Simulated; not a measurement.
# H_i (bond centre, by N) in Al3GaN4 (Pm), charge −1

How does the lattice of Al3GaN4 (Pm) respond to H_i (bond centre, by N) at charge −1, and which states lie at the filling edge? The model is a cell of 96 host atoms with 1 H put in.

Program: an electronic-structure code. Level of theory: plane-wave PAW DFT, PBEsol; relaxation and single points of a defect supercell at fixed charge in a uniform background. Results are calculated unless marked as measured.

**1. Set-up**

The cell holds 97 atoms: 36 Al, 12 Ga, 48 N and 1 H. Its edges and angles: a = 10.087 Å, b = 9.390 Å, c = 10.836 Å, α = 90.0°, β = 90.0°, γ = 90.0°. It derives from Al3GaN4 (space group Pm). Nearest the centre at fractional (0.531, 0.500, 0.501): H97 at 0.00 Å, N78 at 0.95 Å, Al66 at 0.95 Å, N23 at 2.37 Å, Al73 at 2.39 Å, Al91 at 2.40 Å, Al75 at 2.40 Å, N85 at 2.41 Å. The cell carries charge −1.

The host's dielectric constants go in as inputs: (4.99, 4.79, 4.80) for the electrons alone, (9.98, 8.63, 8.67) with the ions, from a response run on this crystal (DFPT, PBEsol) at that run's own cell.

The cell's shortest repeat is 9.4 Å.

**2. Geometry, PBEsol**

Each atom starts 0.05 Å or so off its site in a random direction: a symmetric start keeps its symmetry, and would miss off-centre moves and Jahn–Teller distortions. Forces are taken at one point at (¼, ¼, ¼). The cell holds 1 electron more than the neutral one, with a uniform background that keeps it neutral on the whole.

Input file qm1.relax/input.yaml:

```yaml
crystal:
  lattice:
    - [5.04346018, 0.0, 0.00012639]
    - [0.0, 3.13005226, 0.0]
    - [-0.00322408, 0.0, 5.41800952]
  atoms:
    - { symbol: Al, position: [0.50022857, 0.5, 0.16733093] }
    - { symbol: Al, position: [0.00091951, 0.5, 0.83480524] }
    - { symbol: Al, position: [0.00108727, 0.0, 0.33169215] }
    - { symbol: Ga, position: [0.49941951, 0.0, 0.66620202] }
    - { symbol: "N", position: [0.11117457, 0.0, 0.66632662] }
    - { symbol: "N", position: [0.12245535, 0.5, 0.16715505] }
    - { symbol: "N", position: [0.6251239, 0.5, 0.84019356] }
    - { symbol: "N", position: [0.62319033, 0.0, 0.32629544] }
  supercell: [2, 3, 2]
  defects:
    - { interstitial: { symbol: H, position: [0.530838, 0.5, 0.500535] } }
total_charge: -1
basis:
  ecutwfc: 420
  xc_grid: 2
hamiltonian:
  xc: pbesol
kpoints:
  mp_grid: { grid: [1, 1, 1], shift: [0.25, 0.25, 0.25] }
scf:
  occupations: { method: fixed }
  max_iter: 100
output:
  forces: true
  charged_corrections: { epsilon: [4.99, 4.79, 4.8], static_epsilon: [9.98, 8.63, 8.67] }
relax:
  f_tol: 0.02
  max_steps: 80
  random_displacement: { amplitude: 0.05, seed: 7165 }
checkpoint:
  write: "../qm1.relax.run"
  compress: false
  write_wavefunctions: true
  write_every: 100000
```

Run with:

```bash
$ dft run input.yaml --threads 4 --pin off --max-ram 7536MiB --backend cpu --events-out ev --progress --plain --runs-dir out
```

Numbers of over 12 decimals in the logs are rounded to 6 here.

The program printed:

```text
[... repeated set-up lines and file paths are left out, and long positions are rounded to six places ...]
Engine: dft, aarch64-unknown-linux-gnu
Pseudopotentials: kind: paw
Pseudopotential: Al, paw, valence charge 3, recommended cutoff 420 eV (normal), Al.paw
Pseudopotential: Ga, paw, valence charge 13, recommended cutoff 420 eV (normal), Ga.paw
Pseudopotential: N, paw, valence charge 5, recommended cutoff 420 eV (normal), N.paw
Pseudopotential: H, paw, valence charge 1, recommended cutoff 420 eV (normal), H.paw
Functional definition: PBEsol
  exchange = pbesol_x
  correlation = pbesol_c
Crystal: 97 atoms, lattice volume = 1026.364 Å³
Basis set: ecut = 420 eV, 20007 PW (Γ), exchange–correlation on 144×128×150 points (8 copies of the dense FFT grid, shifted against one another)
Bands: 350, of which v1, the nominal top of the filled ones, is band 253 counted from 1 (252 counted from 0)
Symmetry: 1 space group operations
k-points: 1
Non-local potential: Al, projectors of the file, l = 0: 2, l = 1: 2, l = 2: 1
Non-local potential: Ga, projectors of the file, l = 0: 2, l = 1: 2, l = 2: 3, l = 3: 1
Non-local potential: N, projectors of the file, l = 0: 2, l = 1: 2, l = 2: 1
Non-local potential: H, projectors of the file, l = 0: 2, l = 1: 1
PAW form: soft (Blöchl's): semilocal exchange-correlation on the pseudo side does not see the compensation charge
PAW frozen core: Al, regenerated for the run's functional, and the local potential with it (the file was generated under x = pbe(κ = 0.804, μ = 0.219515), c = pbe(β = 0.066725))
PAW frozen core: Ga, regenerated for the run's functional, and the local potential with it (the file was generated under x = pbe(κ = 0.804, μ = 0.219515), c = pbe(β = 0.066725))
PAW frozen core: N, regenerated for the run's functional, and the local potential with it (the file was generated under x = pbe(κ = 0.804, μ = 0.219515), c = pbe(β = 0.066725))
PAW one-centre angular grid: Al, 110 points (default); XC on 64 Gauss nodes
PAW one-centre angular grid: Ga, 590 points (default); XC on 64 Gauss nodes
PAW one-centre angular grid: N, 110 points (default); XC on 64 Gauss nodes
PAW one-centre angular grid: H, 110 points (default); XC on 64 Gauss nodes
Initial density: superposition of atomic densities (neutral atoms scaled as one to the charged cell's electrons: chi_scale 0, normalization atom), corrected by the library's trained network
Initial wavefunctions: pseudopotential atomic-orbital guess
Functional: x = pbesol(κ = 0.804, μ = 0.123457), c = pbesol(β = 0.046)
SCF iter   1: F=—  HF=-82077.194959 eV  |F-HF|=—  |Δ(HF+E_count)|=         —  Δρ=1.71e-2  dr2=3.53e0  ethr=1.77e-3  ⟨swp⟩=5.0  Hψ=1319  notcnv=0  defer=93
preconditioner: auto → Resta (q_TF=auto, 2.425 Å⁻¹)  ε∞=4.2  [insulator: Δε(μ)=0.312 eV  Ē_g=14.558 eV  n_scr=252 (ndim 8)  ℏωp=26.1 eV  f_vac=0.000  ε∞_Penn≈4.2]
SCF iter   2: F=—  HF=-82076.184792 eV  |F-HF|=—  |Δ(HF+E_count)|=    1.01e0  Δρ=4.75e-3  dr2=2.27e-1  ethr=6.97e-4  ⟨swp⟩=3.0  Hψ=616  notcnv=0  defer=95
SCF iter   3: F=—  HF=-82076.115811 eV  |F-HF|=—  |Δ(HF+E_count)|=   6.90e-2  Δρ=2.16e-3  dr2=4.60e-2  ethr=4.48e-5  ⟨swp⟩=4.0  Hψ=519  notcnv=0  defer=95
SCF iter   4: F=—  HF=-82076.105916 eV  |F-HF|=—  |Δ(HF+E_count)|=   9.90e-3  Δρ=7.53e-4  dr2=4.74e-3  ethr=9.08e-6  ⟨swp⟩=4.0  Hψ=772  notcnv=0  defer=95
SCF iter   5: F=—  HF=-82076.103015 eV  |F-HF|=—  |Δ(HF+E_count)|=   2.90e-3  Δρ=2.51e-4  dr2=6.07e-4  ethr=9.36e-7  ⟨swp⟩=2.0  Hψ=605  notcnv=0  defer=95
SCF iter   6: F=—  HF=-82076.102978 eV  |F-HF|=—  |Δ(HF+E_count)|=   3.68e-5  Δρ=9.38e-5  dr2=9.12e-5  ethr=1.20e-7  ⟨swp⟩=2.0  Hψ=513  notcnv=0  defer=95
SCF iter   7: F=—  HF=-82076.102981 eV  |F-HF|=—  |Δ(HF+E_count)|=   2.53e-6  Δρ=3.26e-5  dr2=1.08e-5  ethr=1.80e-8  ⟨swp⟩=2.0  Hψ=513  notcnv=0  defer=95
SCF iter   8: F=-82076.102979 eV  HF=-82076.102979 eV  |F-HF|=4.18e-9  |Δ(HF+E_count)|=   1.33e-6  Δρ=1.04e-5  dr2=1.00e-6  ethr=1.98e-9  ⟨swp⟩=4.0  Hψ=1111  notcnv=0
SCF 1 converged in 8 iterations: F = -82076.102979 eV  dr2 = 1.00e-6
  greatest PAW one-centre occupation: 0.996 electrons in one spin orbital (limit 2), on the Ga atom at site 83 (counted from 0), in its partial waves of l = 2
relax step   1: F+E_penalty+E_count = -82076.10297934 eV  Δ(F+E_penalty+E_count) = +0.000e0 eV  max|allowed force component| = 3.738e1 eV/Å  Δτ_max = 0.0000 Å  (8 SCF iters, dr2 threshold 1.00e-5 eV, accepted)
[... the SCF cycles and remarks between the steps are left out from here to the last step ...]
relax step   2: F+E_penalty+E_count = -82083.00871472 eV  Δ(F+E_penalty+E_count) = -6.906e0 eV  max|allowed force component| = 1.665e1 eV/Å  Δτ_max = 0.1020 Å  (6 SCF iters, dr2 threshold 1.00e-4 eV, accepted)
relax step   3: F+E_penalty+E_count = -82085.09680323 eV  Δ(F+E_penalty+E_count) = -2.088e0 eV  max|allowed force component| = 1.256e1 eV/Å  Δτ_max = 0.0917 Å  (6 SCF iters, dr2 threshold 1.00e-4 eV, accepted)
relax step   4: F+E_penalty+E_count = -82087.36564637 eV  Δ(F+E_penalty+E_count) = -2.269e0 eV  max|allowed force component| = 5.115e0 eV/Å  Δτ_max = 0.2000 Å  (7 SCF iters, dr2 threshold 1.00e-4 eV, accepted)
relax step   5: F+E_penalty+E_count = -82088.45613185 eV  Δ(F+E_penalty+E_count) = -1.090e0 eV  max|allowed force component| = 8.997e-1 eV/Å  Δτ_max = 0.1992 Å  (7 SCF iters, dr2 threshold 1.00e-4 eV, accepted)
relax step   6: F+E_penalty+E_count = -82088.76315362 eV  Δ(F+E_penalty+E_count) = -3.070e-1 eV  max|allowed force component| = 8.202e-1 eV/Å  Δτ_max = 0.2000 Å  (6 SCF iters, dr2 threshold 5.06e-5 eV, accepted)
relax step   7: F+E_penalty+E_count = -82088.85119429 eV  Δ(F+E_penalty+E_count) = -8.804e-2 eV  max|allowed force component| = 8.771e-1 eV/Å  Δτ_max = 0.1404 Å  (6 SCF iters, dr2 threshold 4.20e-5 eV, accepted)
relax step   8: F+E_penalty+E_count = -82088.93069697 eV  Δ(F+E_penalty+E_count) = -7.950e-2 eV  max|allowed force component| = 9.284e-1 eV/Å  Δτ_max = 0.2000 Å  (5 SCF iters, dr2 threshold 1.00e-4 eV, accepted)
relax step   9: F+E_penalty+E_count = -82089.23723158 eV  Δ(F+E_penalty+E_count) = -3.065e-1 eV  max|allowed force component| = 8.323e-1 eV/Å  Δτ_max = 0.1986 Å  (6 SCF iters, dr2 threshold 1.00e-4 eV, accepted)
relax step  10: F+E_penalty+E_count = -82089.37238294 eV  Δ(F+E_penalty+E_count) = -1.352e-1 eV  max|allowed force component| = 1.231e0 eV/Å  Δτ_max = 0.1952 Å  (5 SCF iters, dr2 threshold 1.00e-4 eV, accepted)
relax step  11: F+E_penalty+E_count = -82089.51923911 eV  Δ(F+E_penalty+E_count) = -1.469e-1 eV  max|allowed force component| = 4.179e-1 eV/Å  Δτ_max = 0.2000 Å  (5 SCF iters, dr2 threshold 1.00e-4 eV, accepted)
relax step  12: F+E_penalty+E_count = -82089.63748180 eV  Δ(F+E_penalty+E_count) = -1.182e-1 eV  max|allowed force component| = 3.579e-1 eV/Å  Δτ_max = 0.1951 Å  (6 SCF iters, dr2 threshold 2.01e-5 eV, accepted)
relax step  13: F+E_penalty+E_count = -82089.74738496 eV  Δ(F+E_penalty+E_count) = -1.099e-1 eV  max|allowed force component| = 4.552e-1 eV/Å  Δτ_max = 0.1953 Å  (6 SCF iters, dr2 threshold 1.48e-5 eV, accepted)
relax step  14: F+E_penalty+E_count = -82089.89937366 eV  Δ(F+E_penalty+E_count) = -1.520e-1 eV  max|allowed force component| = 6.393e-1 eV/Å  Δτ_max = 0.1962 Å  (5 SCF iters, dr2 threshold 1.00e-4 eV, accepted)
relax step  15: F+E_penalty+E_count = -82090.10624730 eV  Δ(F+E_penalty+E_count) = -2.069e-1 eV  max|allowed force component| = 8.764e-1 eV/Å  Δτ_max = 0.1962 Å  (5 SCF iters, dr2 threshold 1.00e-4 eV, accepted)
relax step  16: F+E_penalty+E_count = -82090.43111781 eV  Δ(F+E_penalty+E_count) = -3.249e-1 eV  max|allowed force component| = 1.115e0 eV/Å  Δτ_max = 0.1967 Å  (5 SCF iters, dr2 threshold 1.00e-4 eV, accepted)
relax step  17: F+E_penalty+E_count = -82090.90765499 eV  Δ(F+E_penalty+E_count) = -4.765e-1 eV  max|allowed force component| = 1.250e0 eV/Å  Δτ_max = 0.1960 Å  (5 SCF iters, dr2 threshold 1.00e-4 eV, accepted)
relax step  18: F+E_penalty+E_count = -82091.48749365 eV  Δ(F+E_penalty+E_count) = -5.798e-1 eV  max|allowed force component| = 1.212e0 eV/Å  Δτ_max = 0.1951 Å  (5 SCF iters, dr2 threshold 1.00e-4 eV, accepted)
relax step  19: F+E_penalty+E_count = -82091.98112645 eV  Δ(F+E_penalty+E_count) = -4.936e-1 eV  max|allowed force component| = 8.197e-1 eV/Å  Δτ_max = 0.1958 Å  (6 SCF iters, dr2 threshold 1.00e-4 eV, accepted)
relax step  20: F+E_penalty+E_count = -82092.22641199 eV  Δ(F+E_penalty+E_count) = -2.453e-1 eV  max|allowed force component| = 1.426e-1 eV/Å  Δτ_max = 0.2000 Å  (5 SCF iters, dr2 threshold 1.00e-4 eV, accepted)
relax step  21: F+E_penalty+E_count = -82092.22842417 eV  Δ(F+E_penalty+E_count) = -2.012e-3 eV  max|allowed force component| = 2.474e-1 eV/Å  Δτ_max = 0.0332 Å  (6 SCF iters, dr2 threshold 1.27e-6 eV, accepted)
relax step  22: F+E_penalty+E_count = -82092.22982252 eV  Δ(F+E_penalty+E_count) = -1.398e-3 eV  max|allowed force component| = 1.341e-1 eV/Å  Δτ_max = 0.0437 Å  (5 SCF iters, dr2 threshold 3.83e-6 eV, accepted)
relax step  23: F+E_penalty+E_count = -82092.23357458 eV  Δ(F+E_penalty+E_count) = -3.752e-3 eV  max|allowed force component| = 5.906e-2 eV/Å  Δτ_max = 0.0312 Å  (4 SCF iters, dr2 threshold 5.28e-6 eV, accepted)
relax step  24: F+E_penalty+E_count = -82092.23386929 eV  Δ(F+E_penalty+E_count) = -2.947e-4 eV  max|allowed force component| = 4.505e-3 eV/Å  Δτ_max = 0.0046 Å  (4 SCF iters, dr2 threshold 6.77e-7 eV, accepted)
iter 1 solved again at ethr=7.95e-11 eV; its pass at ethr=3.10e-3 eV (dr2=4.02e-7 eV) is discarded
SCF iter   1: F=—  HF=-82092.235688 eV  |F-HF|=—  |Δ(HF+E_count)|=         —  Δρ=7.93e-6  dr2=4.42e-7  ethr=7.95e-11  ⟨swp⟩=2.0  Hψ=908  notcnv=0  defer=93
SCF iter   2: F=—  HF=-82092.233869 eV  |F-HF|=—  |Δ(HF+E_count)|=   1.82e-3  Δρ=4.03e-6  dr2=1.46e-7  ethr=7.95e-11  ⟨swp⟩=3.0  Hψ=600  notcnv=0  defer=93
SCF iter   3: F=-82092.233869 eV  HF=-82092.233869 eV  |F-HF|=1.12e-8  |Δ(HF+E_count)|=   1.77e-8  Δρ=2.15e-6  dr2=4.19e-8  ethr=1.98e-11  ⟨swp⟩=3.0  Hψ=830  notcnv=0
SCF 25 converged in 3 iterations: F = -82092.233869 eV  dr2 = 4.19e-8
relax step  25: F+E_penalty+E_count = -82092.23386935 eV  Δ(F+E_penalty+E_count) = -6.071e-8 eV  max|allowed force component| = 4.618e-3 eV/Å  Δτ_max = 0.0000 Å  (3 SCF iters, accepted)
NSCF: frozen V_eff on 1 k-points
the band table was solved once a step of the walk had ended and its energy, with any forces and stress, was formed, with the checks that follow a solve (1599 applications of the Hamiltonian). They found nothing against the state; [...]
SCF converged after 3 iterations
Free energy (F): -82092.233869 eV
Harris-Foulkes:  -82092.233869 eV  (|F-HF|=1.12e-8)
Internal energy: -82092.233869 eV  (E = F + TS)
E sigma→0 (E₀):  -82092.233869 eV
Fermi energy:    8.758338 eV
--- Per-component energies (eV) ---
  E_band       = 286.808906
  E_kinetic    = 8710.422112
  E_local      = -37975.372679  (includes V_loc(G=0)·N_el)
  E_nonlocal   = 7714.666034
  E_hartree    = 16713.296861
  E_xc         = -5178.466325
  E_vxc        = -5503.000810  (∫ρ·V_xc dr)
  E_paw        = -45712.437917  (= ΣΔE_a)
  E_vpaw       = -6086.505375  (= ΣTr[D̂ρ^β])
  E_aug_tail   = 0.002148  (compensation charges beyond the density's cutoff)
  E_ewald      = -26376.737587
  E_core_change = 12.393482  (= ΣΔE_core)
  E_smearing   = -0.000000  (= −TS)
  E_closure    = -0.000000  (closes the sum)
  E_deformation_potential = -17.420058  (in the stress; not in F)
  Σ components = -82092.233869   (vs F -82092.233869, Δ=0.00e0)
--- Forces (eV/Å), atoms counted from 1 ---
  atom   1  Al     0.00016543     0.00002586     0.00027111
  atom   2  Al    -0.00139247    -0.00054908    -0.00020016
  [... 20 atoms left out ...]
  atom  23  N     -0.00018431    -0.00061198     0.00013787
  [... 1 atom left out ...]
  atom  25  Al     0.00000425    -0.00151917    -0.00038778
  [... 40 atoms left out ...]
  atom  66  Al     0.00125189     0.00126161    -0.00031927
  [... 2 atoms left out ...]
  atom  69  N     -0.00101685    -0.00020571     0.00164196
  [... 3 atoms left out ...]
  atom  73  Al     0.00081261    -0.00028809    -0.00010847
  [... 1 atom left out ...]
  atom  75  Al     0.00146658     0.00071903     0.00272569
  [... 2 atoms left out ...]
  atom  78  N     -0.00136140    -0.00263941    -0.00113369
  [... 6 atoms left out ...]
  atom  85  N      0.00060791     0.00075130    -0.00026278
  [... 5 atoms left out ...]
  atom  91  Al    -0.00075135     0.00126470     0.00115780
  [... 5 atoms left out ...]
  atom  97  H     -0.00190046     0.00032380    -0.00461742
  max |Σ_I F_I| component: 1.16e-4 eV/Å
--- Charged-cell corrections in eV (Makov–Payne, q = -1.000 e, ε = [9.980, 8.630, 8.670]) ---
  F (periodic)     = -82092.233869  (uncorrected; the corrections below are reported, never added to it)
  E_corr1          = +0.221687  (monopole, q²α_M/2ε̄L, of the cell on which ε is isotropic)
  F Makov-Payne    = -82092.012183  (F + E_corr1; no measured alignment; for a localised charge, not one spread in a band: unchecked)
  no potential alignment in this run, which stands beside a crystal: run the host's input off dft write-host-input, and read the two finished runs by dft place-levels (neither reads a slab, a wire or a sheet, whose cell leaves a vacuum)
--- Band table (eV) ---
  k-point 0: bands = ["-7.5102", "-7.1770", "-7.1255", "-7.0740", [... 342 left out ...] "17.4868", "17.5021", "17.5816", "17.6236"]
--- Relaxed structure (25 steps of the walk, 25 accepted, 0 SCFs on fresh bases) ---
  F+E_penalty+E_count = -82092.23386935 eV   max|allowed force component| = 4.618e-3 eV/Å
  atoms:
    - { symbol: Al, position: [0.250908, 0.167867, 0.084505] }
    - { symbol: Al, position: [0.002064, 0.167890, 0.417598] }
    [... 20 atoms left out ...]
    - { symbol: N, position: [0.307971, 0.505303, 0.418823] }
    [... 1 atom left out ...]
    - { symbol: Al, position: [0.250384, 0.500992, 0.584048] }
    [... 40 atoms left out ...]
    - { symbol: Al, position: [0.497972, 0.489264, 0.424208] }
    [... 2 atoms left out ...]
    - { symbol: N, position: [0.563236, 0.334964, 0.324963] }
    [... 3 atoms left out ...]
    - { symbol: Al, position: [0.753584, 0.503026, 0.584964] }
    [... 1 atom left out ...]
    - { symbol: Al, position: [0.498003, 0.334958, 0.653558] }
    [... 2 atoms left out ...]
    - { symbol: N, position: [0.568946, 0.509257, 0.588296] }
    [... 6 atoms left out ...]
    - { symbol: N, position: [0.553645, 0.664437, 0.336084] }
    [... 5 atoms left out ...]
    - { symbol: Al, position: [0.502440, 0.669556, 0.667124] }
    [... 5 atoms left out ...]
    - { symbol: H, position: [0.438254, 0.334970, 0.501013] }
```

Run time: 6.8 min. Hardware: 4 threads of Arm Neoverse V1, shared host; peak memory 2.2 GiB.

The steps of the relaxation (22 of 25):

```
step  energy less that of the first step (eV)  largest force component (eV/Å)
   1                                   0.0000                         37.3837
   2                                  -6.9057                         16.6548
   3                                  -8.9938                         12.5626
   4                                 -11.2627                          5.1153
   6                                 -12.6602                          0.8202
   7                                 -12.7482                          0.8771
   8                                 -12.8277                          0.9284
   9                                 -13.1343                          0.8323
  10                                 -13.2694                          1.2309
  11                                 -13.4163                          0.4179
  12                                 -13.5345                          0.3579
  14                                 -13.7964                          0.6393
  15                                 -14.0033                          0.8764
  16                                 -14.3281                          1.1153
  17                                 -14.8047                          1.2502
  18                                 -15.3845                          1.2116
  19                                 -15.8781                          0.8197
  20                                 -16.1234                          0.1426
  22                                 -16.1268                          0.1341
  23                                 -16.1306                          0.0591
  24                                 -16.1309                          0.0045
  25                                 -16.1309                          0.0046
```

The atoms that moved most (Å, from the sites as typed, ahead of the random displacement, the mean shift of all atoms taken out):

```csv
atom,dx,dy,dz,length
H97,-0.928,-1.549,0.000,1.806
Al50,-0.019,0.132,0.068,0.150
Al75,-0.020,0.016,-0.139,0.141
N78,0.083,0.088,0.046,0.129
N69,0.083,0.016,-0.094,0.127
Al66,-0.020,-0.100,0.068,0.123
N62,0.084,-0.056,0.045,0.110
N23,-0.041,0.051,-0.019,0.068
```

The largest force component ends at 0.0046 eV/Å, within the tolerance of 0.02 eV/Å. The energy fell by 16.13 eV, counted from the randomly displaced start.

Neighbours of H97 at the end:

```
atom  distance (Å)
Al75         1.759
Al66         1.776
Al50         1.777
 N32         2.245
  N7         2.253
 N23         2.253
 N69         2.287
 N78         2.304
 N62         2.304
```

(Continued in part 2 of 2.)

[Logs are printed without paths, hosts, clocks, repeated set-up lines and the standing remarks that a program may print on its own settings, such as how far it seeks lower states.]

[Hosts, paths, dates, database ids (printed as entryN), source tags and the programs' standing remarks are cut or masked in the printed files.]

[A defect's name tells the site on which it was built; relaxed atoms can leave that site.]

[For some hosts the program warned that the k-mesh of the response run may be too coarse for force constants and the static dielectric constant; such warnings are not shown here.]
